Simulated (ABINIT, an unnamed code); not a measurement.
# CsPbF3 (Pm-3m): changed settings of a GW run in ABINIT

Aim: change inputs of a GW run on CsPbF3 (Pm-3m) and see what moves.

Calculated with ABINIT 10.8.3; PBEsol and many-body steps on it, plane waves.

Most raw output is cut from this account.

## 1. Set-up

It takes space group Pm-3m (No. 221, cubic). Conventional cell: a = 4.775 Å, b = 4.775 Å, c = 4.775 Å, α = 90.00°, β = 90.00°, γ = 90.00°. Nearest to Cs lie 12 F at 3.38 Å. Pb has 6 F at 2.39 Å nearest. Nearest to F lie 2 Pb at 2.39 Å and 4 Cs at 3.38 Å. Farther neighbours and most contacts between anions are not listed.

The cell and positions come from the Crystallography Open Database and are kept as given unless a step says otherwise. Spin-orbit coupling is left out unless a step names it.

## 2. Screening, 2×2×2 mesh, 94 bands, screening to 114.3 eV

This step: ABINIT 10.8.3; RPA screening on PBEsol, plane waves, norm-conserving pseudopotentials.

The RPA dielectric matrix is built and inverted for each q.

run.abi reads:

```
acell 3*1.0 Angstrom
rprim 
  4.774800000000 0.000000000000 0.000000000000
  0.000000000000 4.774800000000 0.000000000000
  0.000000000000 0.000000000000 4.774800000000
ntypat 3
znucl 55 82 9
natom 5
typat 1 2 3 3 3
xred 
  0.500000000000 0.500000000000 0.500000000000
  0.000000000000 0.000000000000 0.000000000000
  0.500000000000 0.000000000000 0.000000000000
  0.000000000000 0.500000000000 0.000000000000
  0.000000000000 0.000000000000 0.500000000000
pp_dirpath "pseudos"
pseudos "Cs.upf, Pb.upf, F.upf"
ecut 36
ngkpt 2 2 2
nshiftk 1
shiftk 0 0 0
kptopt 1
chksymbreak 0
istwfk *1
occopt 1
irdwfk 1
optdriver 3
nband 94
ecuteps 4.2
inclvkb 2
awtr 1
symchi 1
indata_prefix "in"
outdata_prefix "out"
tmpdata_prefix "tmp"
```

On the command line:

```console
> OMP_NUM_THREADS=1 mpirun -n 4 abinit run.abi > log
```

Wall time 16 s (4 MPI ranks of Arm Neoverse V2, shared host); peak memory 1.1 GiB.

Numbers from this step:

```
ε∞ with local fields, on this mesh, along the program's q direction : 4.446
the same without local fields                                       : 5.151
plasma frequency                                                    : 23.61 eV
plane waves in the screening matrix                                 : 305
```

Local fields lower ε∞ by 14 %. On a Γ-centred mesh this coarse the value itself is usually too large, while a short band sum pulls it down.

## 3. Base

The self-energy is evaluated for the states that the input lists, and the levels follow from it, in one-shot runs by the linearised quasiparticle equation.

This step: G0W0 on PBEsol, plane waves, norm-conserving pseudopotentials.

run.abi: that of step 2 with these lines changed.

```diff
@@ -26,8 +26,17 @@
 irdwfk 1
-optdriver 3
+optdriver 4
 nband 94
+gwcalctyp 0
+ecutsigx 36
+symsigma 1
+nkptgw 2
+kptgw 
+  0.5000000000 0.5000000000 0.5000000000
+  0.0000000000 0.0000000000 0.0000000000
+bdgw 
+  19 25
+  20 25
 ecuteps 4.2
-inclvkb 2
-awtr 1
-symchi 1
+irdscr 1
+ppmodel 1
 indata_prefix "in"
```

Run time: 8.8 s. Hardware: 4 MPI ranks; peak memory 0.9 GiB.

This step gave:

| Item | Value |
| --- | --- |
| G0W0 gap on the points computed | 4.114 eV |
| starting gap on the mesh | 2.530 eV |
| k of the valence top | 0.5, 0.5, 0.5 |
| k of the conduction bottom | 0.5, 0.5, 0.5 |
| Z at the valence top | 0.796 |
| Z at the conduction bottom | 0.85 |
| least direct G0W0 gap on the computed points | 4.114 eV |

The gap on the mesh goes from 2.53 eV to 4.11 eV, a correction of +1.58 eV.

## 4. Scissors in G

run.abi: that of step 3 with these lines changed.

```diff
@@ -41,2 +41,3 @@
 ppmodel 1
+mbpt_sciss 1.0 eV
 indata_prefix "in"
```

The job ended after 8.7 s (4 MPI ranks; peak memory 0.9 GiB; 35 s of CPU time).

Numbers from this step:

- G0W0 gap on the points computed: 4.207 eV
- starting gap on the mesh: 2.530 eV
- k of the valence top: 0.5, 0.5, 0.5
- k of the conduction bottom: 0.5, 0.5, 0.5
- Z at the valence top: 0.797
- Z at the conduction bottom: 0.851
- least direct G0W0 gap on the computed points: 4.207 eV

## 5. Unknown plasmon-pole model

run.abi: that of step 4 with these lines changed.

```diff
@@ -40,4 +40,3 @@
 irdscr 1
-ppmodel 1
-mbpt_sciss 1.0 eV
+ppmodel 7
 indata_prefix "in"
```

Wall time 3.2 s (4 MPI ranks); peak memory 0.75 GiB.

The run stopped with an error after 3.2 s.

The program's words: Wrong ppm%model: 7

The fault put into this input: unknown plasmon-pole model.

## 6. Side by side

Times are wall times on 4 MPI ranks of Arm Neoverse V2, shared host, good to a factor of about two. A run's time includes the screening step that it read.

```csv
run,mesh,bands,screening cutoff (eV),DFT gap (eV),gap on the mesh (eV),direct (eV),ε∞ used,time
base,2×2×2,94,114.3,2.530,4.114,4.114,4.45,25 s
scissors in G,2×2×2,94,114.3,2.530,4.207,4.207,4.45,25 s
```

## 7. Outcome

```json
{
  "base": "4.114 eV",
  "scissors in G": "4.207 eV",
  "known limits": "not at the basis limit; exchange with frozen shells missing; no spin-orbit coupling; coarse k mesh"
}
```

What this shows: Scissors in G: +0.093 eV against base (keys changed: mbpt_sciss). Bands and cutoff are finite, so the gap is not at the basis limit. The miss can reach some tenths of an eV and take either sign; the mesh is an error of its own. In the G0W0 runs levels were corrected at 2 k points alone, so a gap called «on the mesh» is the least over those, and an edge elsewhere would be missed. The 2×2×2 mesh is coarse for this cell, which bears on the long-range parts of exchange and screening. Where an edge is built on 6p states of lead, bismuth or thallium, scalar-relativistic gaps usually stand too wide, by a few tenths to over one eV. This is the ideal cubic cell; many perovskites, halides above all, are cubic only on average, and local tilts or off-centring can widen the gap. The norm-conserving file of at least one element keeps a d shell over frozen s and p shells of the same row. Exchange with those shells is missing from the self-energy, an error of 0.3 to 0.9 eV in cases checked, whose sign depends on which edge lies on those atoms. The many-body steps are scalar-relativistic: spin-orbit coupling is not in them.

[Paths, hosts, dates, memory and timing lines, banners, echoed tables and standing remarks are left out of the program output.]

[Logs are printed without paths, hosts, clocks, repeated set-up lines and the standing remarks that a program may print on its own settings, such as how far it seeks lower states.]

[Runs of the session that timed out or met a known fault of the program may be left out.]

[Hosts, paths, dates, database ids (printed as entryN), source tags and the programs' standing remarks are cut or masked in the printed files.]

[G0W0 gaps are taken among the corrected bands and points alone; a level outside them can change the order at an edge.]

[Where the unnamed code stands beside ABINIT at settings called matched, ABINIT's density can come from a denser mesh and the files from another edition; pairs whose starting gaps differed by over 0.03 eV were left out, so agreement reads better than it is.]
